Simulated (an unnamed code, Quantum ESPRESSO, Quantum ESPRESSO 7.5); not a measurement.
**Al(100), 5 layers: capacitance across a vacuum gap**

Wanted: the capacitance of Al(100), 5 layers by the effective screening medium.

Method: plane-wave DFT, LDA, GBRV ultrasoft pseudopotentials (geometry by the unnamed code with PAW datasets; geometry under PBE), in Quantum ESPRESSO 7.5.

Experimental background.

For Al (clean (100) face), “Properties of real metallic surfaces: Effects of density functional semilocality and van der Waals nonlocality” (2017, arxiv:1702.08515) quotes earlier work: work function (clean (100) face) 4.32 eV.

## (1) The structure

The cell holds 5 atoms: 5 Al. Its edges and angles: a = 2.864 Å, b = 2.864 Å, c = 23.100 Å, α = 90.0°, β = 90.0°, γ = 90.0°. It derives from Al. Vacuum lies along c.

## (2) Geometry from the unnamed code

A relaxation in the unnamed code fixes the structure of this slab for the runs on it.

input.yaml reads:

```yaml
crystal:
  lattice:
    - [2.8637824638, 0.0, 0.0]
    - [0.0, 2.8637824638, 0.0]
    - [0.0, 0.0, 23.1]
  atoms:
    - { symbol: Al, position: [0.0, 0.0, 0.3246753247] }
    - { symbol: Al, position: [0.5, 0.5, 0.4123376623] }
    - { symbol: Al, position: [0.0, 0.0, 0.5] }
    - { symbol: Al, position: [0.5, 0.5, 0.5876623377] }
    - { symbol: Al, position: [0.0, 0.0, 0.6753246753] }
kpoints:
  mp_grid: { grid: [8, 8, 1] }
hamiltonian:
  xc: pbe
scf:
  occupations: { method: fermi_dirac, width: 0.1 }
  convergence: { dr2_threshold: 1.0e-08 }
efield:
  axis: 3
  dipole_correction: true
  ramp_position: 0.97
  ramp_width: 0.04
relax:
  f_tol: 0.01
  constraints: [{ sites: [0, 1, 2] }]
output:
  write_potential: true
  write_density: true
  volumetric_format: npy
```

The run is started by

```console
> dft run input.yaml --threads 2 --pin off --max-ram 4096MiB --backend cpu --events-out ev --progress --plain --runs-dir out
```

Numbers of over 12 decimals in the logs are rounded to 6 here.

Log:

```text
Engine: dft, x86_64-unknown-linux-gnu
Pseudopotentials: kind: paw
Pseudopotential: Al, paw, valence charge 3, recommended cutoff 420 eV (normal), Al.paw
Functional definition: PBE
  parameter kappa = 0.804
  parameter beta = 0.066725
  exchange = pbe_x(kappa = kappa, mu = beta*pi^2/3)
  correlation = pbe_c(beta = beta)
Crystal: 5 atoms, lattice volume = 189.449 Å³
Basis set: ecut = 420 eV, 3705 PW (Γ), exchange–correlation on 40×40×320 points (8 copies of the dense FFT grid, shifted against one another)
Bands: 13, of which v1, the nominal top of the filled ones, is band 8 counted from 1 (7 counted from 0)
Symmetry: 8 space group operations
k-points: 15 of 64
Non-local potential: Al, projectors of the file, l = 0: 2, l = 1: 2, l = 2: 1
PAW form: soft (Blöchl's): semilocal exchange-correlation on the pseudo side does not see the compensation charge
PAW one-centre angular grid: Al, 110 points (default); XC on 64 Gauss nodes
Initial density: superposition of atomic densities (neutral atoms: chi_scale 0, normalization atom), corrected by the library's trained network
Initial wavefunctions: pseudopotential atomic-orbital guess
Functional: x = pbe(κ = 0.804, μ = 0.219515), c = pbe(β = 0.066725)
SCF iter   1: F=—  HF=-2686.569310 eV  |F-HF|=—  |Δ(HF+E_count)|=         —  Δρ=1.14e-3  dr2=7.93e-3  ethr=1.77e-3  p=-0.001 e·Å  D=-5.28e-4 V/Å  ΔV_dip=0.01 eV  dr2_dipole=7.15e-5  V_vac-E_F(+/−)=4.10/4.09 eV  ⟨swp⟩=8.1  Hψ=1563  notcnv=0
efield: sawtooth ramp at fractional position 0.9700 (set: `efield.ramp_position`, or a place that a band, a saddle search or an elastic batch's reference lends), width 0.0400; the density the first Hamiltonian is built on has a dipole p = -0.001 e·Å; the dipole correction subtracts the counter field D = -5.28e-4 V/Å, which shifts the + side's vacuum level by +0.01 eV against the − side's; the planar-averaged density in the ramp window peaks in size at 7.3e-5 e/Å³
preconditioner: auto → LDOS  [metal: Δε(μ)=0.025 eV  Ē_g=6.575 eV  σ=0.100 eV  W_gap=0.06  n_scr=12 (ndim 8)  ℏωp=10.4 eV  f_vac=0.443  D(μ)=2.73/eV (n_scr^D=10)  β→1.0]
SCF iter   2: F=—  HF=-2686.568284 eV  |F-HF|=—  |Δ(HF+E_count)|=   1.03e-3  Δρ=5.09e-4  dr2=1.11e-3  ethr=5.29e-5  p=-0.000 e·Å  D=-5.72e-5 V/Å  ΔV_dip=0.00 eV  dr2_dipole=4.44e-6  V_vac-E_F(+/−)=4.23/4.22 eV  ⟨swp⟩=2.4  Hψ=450  notcnv=0  defer=1
SCF iter   3: F=—  HF=-2686.568337 eV  |F-HF|=—  |Δ(HF+E_count)|=   5.26e-5  Δρ=1.21e-4  dr2=1.71e-4  ethr=7.43e-6  p=-0.000 e·Å  D=-4.24e-5 V/Å  ΔV_dip=0.00 eV  dr2_dipole=1.66e-6  V_vac-E_F(+/−)=4.23/4.23 eV  ⟨swp⟩=2.5  Hψ=309  notcnv=0  defer=1
SCF iter   4: F=—  HF=-2686.568333 eV  |F-HF|=—  |Δ(HF+E_count)|=   3.92e-6  Δρ=3.17e-5  dr2=8.80e-6  ethr=1.14e-6  p=-0.000 e·Å  D=-9.62e-6 V/Å  ΔV_dip=0.00 eV  dr2_dipole=7.78e-8  V_vac-E_F(+/−)=4.22/4.22 eV  ⟨swp⟩=2.0  Hψ=271  notcnv=0  defer=1
SCF iter   5: F=—  HF=-2686.568720 eV  |F-HF|=—  |Δ(HF+E_count)|=   3.87e-4  Δρ=4.83e-6  dr2=8.62e-8  ethr=5.86e-8  p=0.000 e·Å  D=7.55e-7 V/Å  ΔV_dip=-0.00 eV  dr2_dipole=2.07e-10  V_vac-E_F(+/−)=4.22/4.22 eV  ⟨swp⟩=2.5  Hψ=325  notcnv=0  defer=1
SCF iter   6: F=-2686.568720 eV  HF=-2686.568720 eV  |F-HF|=1.55e-8  |Δ(HF+E_count)|=   1.67e-7  Δρ=1.31e-6  dr2=7.73e-9  ethr=6.67e-11  p=0.000 e·Å  D=4.92e-7 V/Å  ΔV_dip=-0.00 eV  dr2_dipole=4.06e-11  V_vac-E_F(+/−)=4.22/4.22 eV  ⟨swp⟩=10.1  Hψ=1336  notcnv=0
SCF 1 converged in 6 iterations: F = -2686.568720 eV  dr2 = 7.73e-9
  greatest PAW one-centre occupation: 0.475 electrons in one spin orbital (limit 2), on the Al atom at site 0 (counted from 0), in its partial waves of l = 0
relax step   1: F+E_penalty+E_count = -2686.56872011 eV  Δ(F+E_penalty+E_count) = +0.000e0 eV  max|allowed force component| = 1.840e-2 eV/Å  Δτ_max = 0.0000 Å  (6 SCF iters, accepted)
Initial density: handed on by an earlier stage of this run
Initial wavefunctions: those handed on with the density
iter 1 solved again at ethr=8.39e-7 eV; its pass at ethr=3.10e-3 eV (dr2=1.26e-4 eV) is discarded
SCF iter   1: F=—  HF=-2686.568390 eV  |F-HF|=—  |Δ(HF+E_count)|=         —  Δρ=9.23e-5  dr2=1.28e-4  ethr=8.39e-7  p=0.000 e·Å  D=4.93e-7 V/Å  ΔV_dip=-0.00 eV  dr2_dipole=1.21e-5  V_vac-E_F(+/−)=4.22/4.22 eV  ⟨swp⟩=1.7  Hψ=785  notcnv=0  defer=1
efield: sawtooth ramp at fractional position 0.9700 (set: `efield.ramp_position`, or a place that a band, a saddle search or an elastic batch's reference lends), width 0.0400; the density the first Hamiltonian is built on has a dipole p = 0.000 e·Å; the dipole correction subtracts the counter field D = 4.93e-7 V/Å, which shifts the + side's vacuum level by -0.00 eV against the − side's; the planar-averaged density in the ramp window peaks in size at 4.0e-7 e/Å³
preconditioner: auto → LDOS  [metal: Δε(μ)=0.023 eV  Ē_g=6.562 eV  σ=0.100 eV  W_gap=0.06  n_scr=12 (ndim 8)  ℏωp=10.4 eV  f_vac=0.440  D(μ)=2.73/eV (n_scr^D=10)  β→1.0]
SCF iter   2: F=—  HF=-2686.568372 eV  |F-HF|=—  |Δ(HF+E_count)|=   1.83e-5  Δρ=4.95e-5  dr2=2.17e-5  ethr=8.39e-7  p=-0.000 e·Å  D=-8.04e-6 V/Å  ΔV_dip=0.00 eV  dr2_dipole=6.59e-6  V_vac-E_F(+/−)=4.22/4.22 eV  ⟨swp⟩=2.5  Hψ=285  notcnv=0  defer=1
SCF iter   3: F=—  HF=-2686.568752 eV  |F-HF|=—  |Δ(HF+E_count)|=   3.81e-4  Δρ=1.16e-5  dr2=2.00e-6  ethr=1.44e-7  p=0.000 e·Å  D=3.76e-5 V/Å  ΔV_dip=-0.00 eV  dr2_dipole=4.16e-7  V_vac-E_F(+/−)=4.22/4.22 eV  ⟨swp⟩=2.3  Hψ=298  notcnv=0  defer=1
SCF iter   4: F=—  HF=-2686.568753 eV  |F-HF|=—  |Δ(HF+E_count)|=   2.28e-7  Δρ=2.55e-6  dr2=1.22e-7  ethr=1.33e-8  p=0.000 e·Å  D=3.76e-5 V/Å  ΔV_dip=-0.00 eV  dr2_dipole=3.51e-8  V_vac-E_F(+/−)=4.22/4.22 eV  ⟨swp⟩=2.2  Hψ=292  notcnv=0  defer=1
SCF iter   5: F=-2686.568753 eV  HF=-2686.568753 eV  |F-HF|=2.41e-9  |Δ(HF+E_count)|=   4.82e-9  Δρ=5.00e-7  dr2=3.16e-9  ethr=6.67e-11  p=0.000 e·Å  D=3.70e-5 V/Å  ΔV_dip=-0.00 eV  dr2_dipole=1.21e-9  V_vac-E_F(+/−)=4.22/4.22 eV  ⟨swp⟩=7.9  Hψ=1326  notcnv=0
SCF 2 converged in 5 iterations: F = -2686.568753 eV  dr2 = 3.16e-9
  greatest PAW one-centre occupation: 0.475 electrons in one spin orbital (limit 2), on the Al atom at site 4 (counted from 0), in its partial waves of l = 0
relax step   2: F+E_penalty+E_count = -2686.56875256 eV  Δ(F+E_penalty+E_count) = -3.245e-5 eV  max|allowed force component| = 3.825e-3 eV/Å  Δτ_max = 0.0051 Å  (5 SCF iters, accepted)
NSCF: frozen V_eff on 15 k-points
the search or the solves at the SCF's close seem to have found levels that the self-consistency loop had missed (the run counts 1). By its estimate they hold under 1e-12 electrons; where the run keeps them, the occupations were computed again with them
SCF converged after 5 iterations
Free energy (F): -2686.568753 eV
Harris-Foulkes:  -2686.568753 eV  (|F-HF|=2.41e-9)
Internal energy: -2686.482996 eV  (E = F + TS)
E sigma→0 (E₀):  -2686.525874 eV
Entropy (-TS):   -0.085757 eV (-17.151 meV/atom)
Fermi energy:    1.157181 eV
Dipole field:    D = 0.000085 V/Å  (p = 0.000089 e·Å, saw-weighted, corrected)
Work function:   Φ+ = 4.2209 eV   Φ− = 4.2228 eV
Levels:          The Fermi level and band energies are counted from a zero that moves with the ramp; work functions are not
--- Per-component energies (eV) ---
  E_band       = -45.226311
  E_kinetic    = 108.526427
  E_local      = -2963.992972  (includes V_loc(G=0)·N_el)
  E_nonlocal   = 52.267266
  E_hartree    = 1458.402730
  E_xc         = -195.624334
  E_vxc        = -140.682776  (∫ρ·V_xc dr)
  E_paw        = -2336.474966  (= ΣΔE_a)
  E_vpaw       = -18.149466  (= ΣTr[D̂ρ^β])
  E_aug_tail   = -0.000011  (compensation charges beyond the density's cutoff)
  E_efield     = 0.000000  (sawtooth field / dipole correction)
  E_vefield    = -0.000293  (∫n·V_field dr)
  E_ewald      = 1190.412864
  E_smearing   = -0.085757  (= −TS)
  E_closure    = -0.000000  (closes the sum)
  Σ components = -2686.568753   (vs F -2686.568753, Δ=0.00e0)
--- Forces (eV/Å), atoms counted from 1 ---
  atom   1  Al    -0.00000000     0.00000000    -0.01077323
  atom   2  Al    -0.00000000     0.00000000     0.01841866
  atom   3  Al     0.00000000     0.00000000    -0.01174146
  atom   4  Al     0.00000000     0.00000000     0.00382534
  atom   5  Al    -0.00000000     0.00000000     0.00025599
  max |Σ_I F_I| component: 1.47e-5 eV/Å
--- Band table (eV; the first three rows and the last of 15) ---
  k-point 0: bands = [... 4 lower, -2.8353, -0.9713, 2.1175, 4.1765, 5.0255, 6.1655, 6.2927, 6.6396, ... 1 higher]
  k-point 1: bands = [... 4 lower, -2.5625, -0.7107, 2.3591, 3.4871, 4.2179, 4.5285, 5.3093, 5.6897, ... 1 higher]
  k-point 2: bands = [... 4 lower, -1.7519, 0.0619, 0.1273, 0.9983, 2.3992, 3.2386, 4.2871, 5.3026, ... 1 higher]
  k-point 14: bands = [... 4 lower, -0.2249, -0.1327, 0.5193, 0.7338, 0.7338, 0.9788, 2.0670, 2.3918, ... 1 higher]
--- Relaxed structure (2 steps of the walk, 2 accepted, 0 SCFs on fresh bases) ---
  F+E_penalty+E_count = -2686.56875256 eV   max|allowed force component| = 3.825e-3 eV/Å
  atoms:
    - { symbol: Al, position: [0.0, 0.0, 0.3246753247] }
    - { symbol: Al, position: [0.5, 0.5, 0.4123376623] }
    - { symbol: Al, position: [0.0, 0.0, 0.5] }
    - { symbol: Al, position: [0.5, 0.5, 0.587443] }
    - { symbol: Al, position: [0, 0.0, 0.675277] }
```

It took 1.9 s on 2 threads of Intel Xeon 6975P-C (Granite Rapids), shared host; peak memory 0.42 GiB.

Step by step:

```
step  energy less that of the first step (eV)  largest force component (eV/Å)
   1                                   0.0000                          0.0184
   2                                   0.0000                          0.0038
```

Forces are held to the 8 operations that the run works with; a distortion that breaks them can't arise in this run.

Final coordinates:

```xyz
5
Lattice="2.8638 0.0000 0.0000 0.0000 2.8638 0.0000 0.0000 0.0000 23.1000" Properties=species:S:1:pos:R:3
Al    0.0000    0.0000    7.5000
Al    1.4319    1.4319    9.5250
Al    0.0000    0.0000   11.5500
Al    1.4319    1.4319   13.5699
Al    0.0000    0.0000   15.5989
```

 Held were the atoms numbered 1, 2 and 3; the forces quoted are those on the free ones.

Read from the output:

- free energy: -2686.5688 eV
- energy at zero smearing: -2686.5259 eV
- smearing term TS: 0.08576 eV
- Fermi energy: 1.157 eV
- symmetry operations: 8
- work function of the upper face: 4.221 eV
- work function of the lower face: 4.223 eV
- dipole along the normal: 8.90e-5 e·Å

[end of part 1 of 5]

[Logs are printed without paths, hosts, clocks, repeated set-up lines and the standing remarks that a program may print on its own settings, such as how far it seeks lower states.]

[Hosts, paths, dates, database ids (printed as entryN), source tags and the programs' standing remarks are cut or masked in the printed files.]

[Maps of the electrostatic potential energy from the unnamed code leave out the sawtooth potential of an applied field or a dipole correction, so their vacuum need not be flat; planar profiles and work functions include it.]
